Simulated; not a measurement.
# The vacancy V_N in AlN (P6_3mc) at charge +1

Aim: the structure, spin and electronic states of V_N in AlN (P6_3mc) with charge +1. The model is a cell of 128 host atoms with 1 N taken out.

Program: an electronic-structure code. Level of theory: plane-wave PAW DFT, PBEsol and HSE06; relaxation and single points of a defect supercell at fixed charge in a uniform background. Results are calculated unless marked as measured.

Most raw output is cut from this account.

## 1. Set-up

The cell holds 127 atoms: 64 Al and 63 N. Cell: a = 14.686 Å, b = 14.686 Å, c = 11.753 Å, α = 125.1°, β = 125.1°, γ = 94.5°. It derives from AlN (space group P6_3mc). Nearest the centre at fractional (0.554, 0.637, 0.750): Al117 at 1.89 Å, Al102 at 1.89 Å, Al55 at 1.89 Å, Al51 at 1.90 Å, N126 at 3.07 Å, N94 at 3.07 Å, N124 at 3.07 Å, N112 at 3.07 Å. The cell carries charge +1.

Screening for the image-charge correction: ε∞ = (4.49, 4.49, 4.72), ε0 = (8.15, 8.15, 9.65), computed on the host (DFPT, PBEsol, on the r2SCAN cell), and a cell off the functional's own equilibrium shifts the ionic part.

The cell's shortest repeat is 11.8 Å.

## 2. Geometry, PBEsol

Random displacements of about 0.04 Å break the site symmetry at the start, so that the relaxation can reach a distorted minimum if there is one. Forces are taken at one point at (¼, ¼, ¼). The cell holds 1 electron fewer than the neutral one, with a uniform background that keeps it neutral on the whole.

Input file qp1.relax/input.yaml:

```yaml
crystal:
  lattice:
    - [-4.670411, 2.69646299, 4.98367666]
    - [4.670411, -2.69646299, 4.98367666]
    - [1.55680363, 2.69646305, -4.98367666]
  atoms:
    - { symbol: Al, position: [0.416184, 0.08285, 0.0] }
    - { symbol: Al, position: [0.416184, 0.58285, 0.5] }
    - { symbol: Al, position: [0.916184, 0.08285, 0.5] }
    - { symbol: Al, position: [0.916184, 0.58285, 0.0] }
    - { symbol: Al, position: [0.33285, 0.166184, 0.5] }
    - { symbol: Al, position: [0.33285, 0.666184, 0.0] }
    - { symbol: Al, position: [0.83285, 0.166184, 0.0] }
    - { symbol: Al, position: [0.83285, 0.666184, 0.5] }
    - { symbol: "N", position: [0.10715, 0.273816, 0.5] }
    - { symbol: "N", position: [0.10715, 0.773816, 0.0] }
    - { symbol: "N", position: [0.60715, 0.273816, 0.0] }
    - { symbol: "N", position: [0.60715, 0.773816, 0.5] }
    - { symbol: "N", position: [0.023816, 0.35715, 0.0] }
    - { symbol: "N", position: [0.023816, 0.85715, 0.5] }
    - { symbol: "N", position: [0.523816, 0.35715, 0.5] }
    - { symbol: "N", position: [0.523816, 0.85715, 0.0] }
  supercell: [2, 2, 2]
  defects: [{ vacancy: 120 }]
total_charge: 1
basis:
  ecutwfc: 420
  xc_grid: 2
hamiltonian:
  xc: pbesol
  pseudopotentials: { kind: paw, paw: { folder: soft_1 }, xc_functional: pbe }
kpoints:
  mp_grid: { grid: [1, 1, 1], shift: [0.25, 0.25, 0.25] }
scf:
  occupations: { method: fixed }
  max_iter: 60
output:
  forces: true
  charged_corrections:
    epsilon: [4.49, 4.49, 4.72]
    static_epsilon: [8.15, 8.15, 9.65]
    defect_position: [0.553575, 0.636908, 0.75]
relax:
  f_tol: 0.02
  max_steps: 60
  random_displacement: { amplitude: 0.04, seed: 7696 }
checkpoint:
  write: "../qp1.relax.run"
  compress: false
  write_wavefunctions: true
  write_every: 100000
```

On the command line:

```console
$ dft run input.yaml --threads 8 --pin off --max-ram 18841MiB --backend cpu --events-out ev --progress --plain --runs-dir out
```

Elapsed: 73 s, on 8 threads of Arm Neoverse V1, shared host; peak memory 3.1 GiB.

The steps of the relaxation:

| step | energy less that of the first step (eV) | largest force component (eV/Å) |
| --- | --- | --- |
| 1 | 0.0000 | 1.4675 |
| 2 | -1.5913 | 0.8225 |
| 3 | -2.2553 | 0.0812 |
| 4 | -2.2581 | 0.0228 |
| 5 | -2.2582 | 0.0071 |

The atoms that moved most (Å, from the sites as typed, ahead of the random displacement, the mean shift of all atoms taken out):

| atom | dx | dy | dz | length |
| --- | --- | --- | --- | --- |
| Al51 | 0.001 | 0.000 | -0.085 | 0.085 |
| Al117 | -0.037 | 0.021 | 0.005 | 0.043 |
| Al102 | 0.036 | 0.020 | 0.008 | 0.042 |
| Al55 | 0.001 | -0.041 | 0.008 | 0.042 |
| N126 | 0.010 | -0.005 | -0.017 | 0.020 |
| N124 | 0.000 | 0.011 | -0.013 | 0.017 |
| N94 | 0.000 | 0.000 | 0.017 | 0.017 |
| N112 | -0.009 | -0.005 | -0.013 | 0.017 |

The largest force component ends at 0.0071 eV/Å, within the tolerance of 0.02 eV/Å. The energy fell by 2.26 eV, counted from the randomly displaced start.

Neighbours of the ideal centre at the end:

| atom | distance (Å) |
| --- | --- |
| Al55 | 1.933 |
| Al102 | 1.933 |
| Al117 | 1.936 |
| Al51 | 1.986 |
| N126 | 3.055 |
| N124 | 3.056 |
| N112 | 3.057 |
| N94 | 3.059 |
| N109 | 3.059 |
| N32 | 3.059 |
| Al114 | 3.093 |
| N106 | 3.102 |
| N59 | 3.103 |
| N108 | 3.103 |
| N12 | 3.104 |
| N107 | 3.105 |

## 3. Single point

The energy is taken again at the zone centre alone, on the same structure.

The sampling is now the zone centre alone.

Input file qp1.gamma/input.yaml:

```yaml
crystal:
  checkpoint: "../qp1.relax.run"
  host: checkpoint
total_charge: 1
basis:
  ecutwfc: 420
  xc_grid: 2
hamiltonian:
  xc: pbesol
  pseudopotentials: { kind: paw, paw: { folder: soft_1 }, xc_functional: pbe }
kpoints:
  mp_grid: { grid: [1, 1, 1] }
scf:
  occupations: { method: fixed }
  max_iter: 60
output:
  forces: true
  charged_corrections:
    epsilon: [4.49, 4.49, 4.72]
    static_epsilon: [8.15, 8.15, 9.65]
    defect_position: [0.553575, 0.636908, 0.75]
  eigenvalues: true
checkpoint:
  read: "../qp1.relax.run"
  write: "../qp1.gamma.run"
  compress: false
  write_wavefunctions: false
  write_every: 100000
```

The job ended after 10 s (8 threads; peak memory 1.9 GiB; 74 s of CPU time).

Under PBEsol at the zone centre alone the largest force component on this structure is 0.05 eV/Å. Filled and empty levels lie 3.83 eV apart.

## 4. Single point

This run also reports how far each state near the gap is spread.

The sampling is now one point at (¼, ¼, ¼).

qp1.quarter/input.yaml, as its differences from qp1.gamma/input.yaml of step 3:

```diff
@@ -11,3 +11,3 @@
 kpoints:
-  mp_grid: { grid: [1, 1, 1] }
+  mp_grid: { grid: [1, 1, 1], shift: [0.25, 0.25, 0.25] }
 scf:
@@ -22,5 +22,7 @@
   eigenvalues: true
+  eigenstates: { localisation: true }
+  populations: true
 checkpoint:
   read: "../qp1.relax.run"
-  write: "../qp1.gamma.run"
+  write: "../qp1.quarter.run"
   compress: false
```

It took 19 s on 8 threads; peak memory 2.8 GiB; 2.4 min of CPU time.

States next to the filling edge at the first k-point, on the run's own zero (eigenstates.tsv). The participation number counts the atoms that a state is spread over, of 127; bands count from 0.

| spin | band | energy (eV) | occupation | participation | largest share on | share |
| --- | --- | --- | --- | --- | --- | --- |
| both | 247 | 6.612 | 2.00 | 64.0 | N42 | 0.03 |
| both | 248 | 6.652 | 2.00 | 67.1 | N14 | 0.03 |
| both | 249 | 6.709 | 2.00 | 49.4 | N57 | 0.03 |
| both | 250 | 6.721 | 2.00 | 56.7 | N25 | 0.05 |
| both | 251 | 6.769 | 2.00 | 63.6 | N64 | 0.03 |
| both | 252 | 7.273 | 2.00 | 15.0 | Al55 | 0.12 |
| both | 253 | 10.804 | 0.00 | 12.2 | Al117 | 0.20 |
| both | 254 | 10.917 | 0.00 | 12.6 | Al51 | 0.22 |
| both | 255 | 10.971 | 0.00 | 11.0 | Al55 | 0.18 |
| both | 256 | 12.146 | 0.00 | 95.1 | N28 | 0.03 |
| both | 257 | 12.176 | 0.00 | 106.0 | N60 | 0.02 |

Under PBEsol at one point at (¼, ¼, ¼), the highest filled state is spread over 15 of 127 atoms, and the lowest empty one, 3.53 eV above it, is spread over 12 of 127 atoms.

Löwdin populations of the atoms near the centre, and their excess over far atoms of the same element, which can also hold differences between inequivalent host sites (the log counts sites from 0):

| atom | distance from the centre (Å) | electrons | excess |
| --- | --- | --- | --- |
| Al55 | 1.93 | 2.110 | 0.172 |
| Al102 | 1.93 | 2.109 | 0.172 |
| Al117 | 1.94 | 2.102 | 0.164 |
| Al51 | 1.99 | 2.082 | 0.144 |
| N126 | 3.05 | 5.983 | -0.008 |
| N124 | 3.06 | 5.983 | -0.008 |
| N112 | 3.06 | 5.983 | -0.008 |
| N94 | 3.06 | 5.985 | -0.007 |

## 5. Single point

The relaxed structure is kept and the sampling changed to a 2×2×2 shifted mesh.

The sampling is now a 2×2×2 shifted mesh.

qp1.mesh/input.yaml, as its differences from qp1.quarter/input.yaml of step 4:

```diff
@@ -11,3 +11,3 @@
 kpoints:
-  mp_grid: { grid: [1, 1, 1], shift: [0.25, 0.25, 0.25] }
+  mp_grid: { grid: [2, 2, 2], shift: [0.5, 0.5, 0.5] }
 scf:
@@ -22,7 +22,5 @@
   eigenvalues: true
-  eigenstates: { localisation: true }
-  populations: true
 checkpoint:
   read: "../qp1.relax.run"
-  write: "../qp1.quarter.run"
+  write: "../qp1.mesh.run"
   compress: false
```

Wall time 94 s (8 threads); peak memory 8.7 GiB; 12 min of CPU time.

Under PBEsol at a 2×2×2 shifted mesh the largest force component on this structure is 0.03 eV/Å. Filled and empty levels lie 3.53 eV apart.

## 6. Levels and charges at this geometry, HSE06

Exact exchange opens the gap and lessens the self-interaction that spreads bound carriers; this run is a single point, since a relaxation would cost many times more. This run also reports how far each state near the gap is spread.

The sampling is now the zone centre alone.

Input file qp1.hyb/input.yaml:

```yaml
crystal:
  checkpoint: "../qp1.relax.run"
  host: checkpoint
total_charge: 1
basis:
  ecutwfc: 420
  xc_grid: 2
hamiltonian:
  xc: hse06
  pseudopotentials: { kind: paw, paw: { folder: soft_1 } }
kpoints:
  mp_grid: { grid: [1, 1, 1] }
scf:
  occupations: { method: fixed }
  max_iter: 60
output:
  forces: true
  charged_corrections:
    epsilon: [4.49, 4.49, 4.72]
    static_epsilon: [8.15, 8.15, 9.65]
    defect_position: [0.553575, 0.636908, 0.75]
  eigenvalues: true
  eigenstates: { localisation: true }
  populations: true
checkpoint:
  read: "../qp1.relax.run"
  write: "../qp1.hyb.run"
  compress: false
  write_wavefunctions: false
  write_every: 100000
```

Wall time 3 min (8 threads); peak memory 4.6 GiB; 23 min of CPU time.

Under HSE06 at the zone centre alone the largest force component on this structure is 0.22 eV/Å, so it isn't at rest in these settings.

Under HSE06 at the zone centre alone, the highest filled state is spread over 12 of 127 atoms, and the lowest empty one, 4.83 eV above it, is spread over 12 of 127 atoms.

## 7. Single point

Exact exchange opens the gap and lessens the self-interaction that spreads bound carriers; this run is a single point, since a relaxation would cost many times more.

The sampling is now one point at (¼, ¼, ¼).

qp1.hybq/input.yaml, as its differences from qp1.hyb/input.yaml of step 6:

```diff
@@ -11,3 +11,3 @@
 kpoints:
-  mp_grid: { grid: [1, 1, 1] }
+  mp_grid: { grid: [1, 1, 1], shift: [0.25, 0.25, 0.25] }
 scf:
@@ -22,7 +22,5 @@
   eigenvalues: true
-  eigenstates: { localisation: true }
-  populations: true
 checkpoint:
   read: "../qp1.relax.run"
-  write: "../qp1.hyb.run"
+  write: "../qp1.hybq.run"
   compress: false
```

Elapsed: 7.9 min, on 8 threads; peak memory 5.4 GiB; 61 min of CPU time.

Under HSE06 at one point at (¼, ¼, ¼) the largest force component on this structure is 0.20 eV/Å, so it isn't at rest in these settings. Filled and empty levels lie 4.56 eV apart, against 3.53 eV under PBEsol at the same k-points.

From the caveats of place-levels on the HSE06 run of this state at one point at (¼, ¼, ¼), each cut to its opening words:

- charge +1: how wide its charge is, is not read beside other atoms or cores, and a band state would take no correction

## 8. Summary of results

| Quantity | Value |
| --- | --- |
| charge | +1 |
| total moment | none, the run has no spin polarisation |
| energy gained in the first finished relaxation of this state as set up | 2.26 eV, from the randomly displaced start |
| largest displacement from the ideal sites (PBEsol) | 0.08 Å |
| atoms nearest to the centre (PBEsol) | Al 1.93, Al 1.93, Al 1.94, Al 1.99, N 3.05, N 3.06, N 3.06, N 3.06, N 3.06, N 3.06, Al 3.09, N 3.10, N 3.10, N 3.10 Å |
| correction by place-levels, image charge and alignment (HSE06) | 0.16 eV |
| highest filled state at the first k-point (PBEsol, one point at (¼, ¼, ¼)) | spread over 15 of 127 atoms |
| lowest empty state at the first k-point (PBEsol, one point at (¼, ¼, ¼)) | 3.53 eV above it, spread over 12 of 127 atoms |
| highest filled state at the first k-point (HSE06, zone centre alone) | spread over 12 of 127 atoms |
| lowest empty state at the first k-point (HSE06, zone centre alone) | 4.83 eV above it, spread over 12 of 127 atoms |

What this shows: At charge +1 the cell relaxes by 2.26 eV from its start (a figure that depends in part on that start) in its first finished relaxation; after the last one (PBEsol) atoms stand up to 0.08 Å from the ideal sites; at the first k-point (PBEsol, one point at (¼, ¼, ¼)) the highest filled state is spread over 15 of 127 atoms and the lowest empty one lies 3.53 eV above it. place-levels (HSE06) holds charge +1 at 0 μB, and puts (+1/0) at 4.24 eV above the valence top, with a gap of 5.54 eV. The energy fell by 2.258 eV from the randomly displaced start; against the sites as typed, Al51 ends farthest off, by 0.08 Å, once the mean shift is taken out. Under HSE06 at the zone centre alone the largest force component on this structure is 0.22 eV/Å, so it isn't at rest in these settings. Keep in mind (PBEsol results): one k-point off the zone centre stands for the whole zone; PBEsol makes the gap too small and tends to spread out bound carriers.

[Logs are printed without paths, hosts, clocks, repeated set-up lines and the standing remarks that a program may print on its own settings, such as how far it seeks lower states.]

[Hosts, paths, dates, database ids (printed as entryN), source tags and the programs' standing remarks are cut or masked in the printed files.]

[A defect's name tells the site on which it was built; relaxed atoms can leave that site.]

[For some hosts the program warned that the k-mesh of the response run may be too coarse for force constants and the static dielectric constant; such warnings are not shown here.]
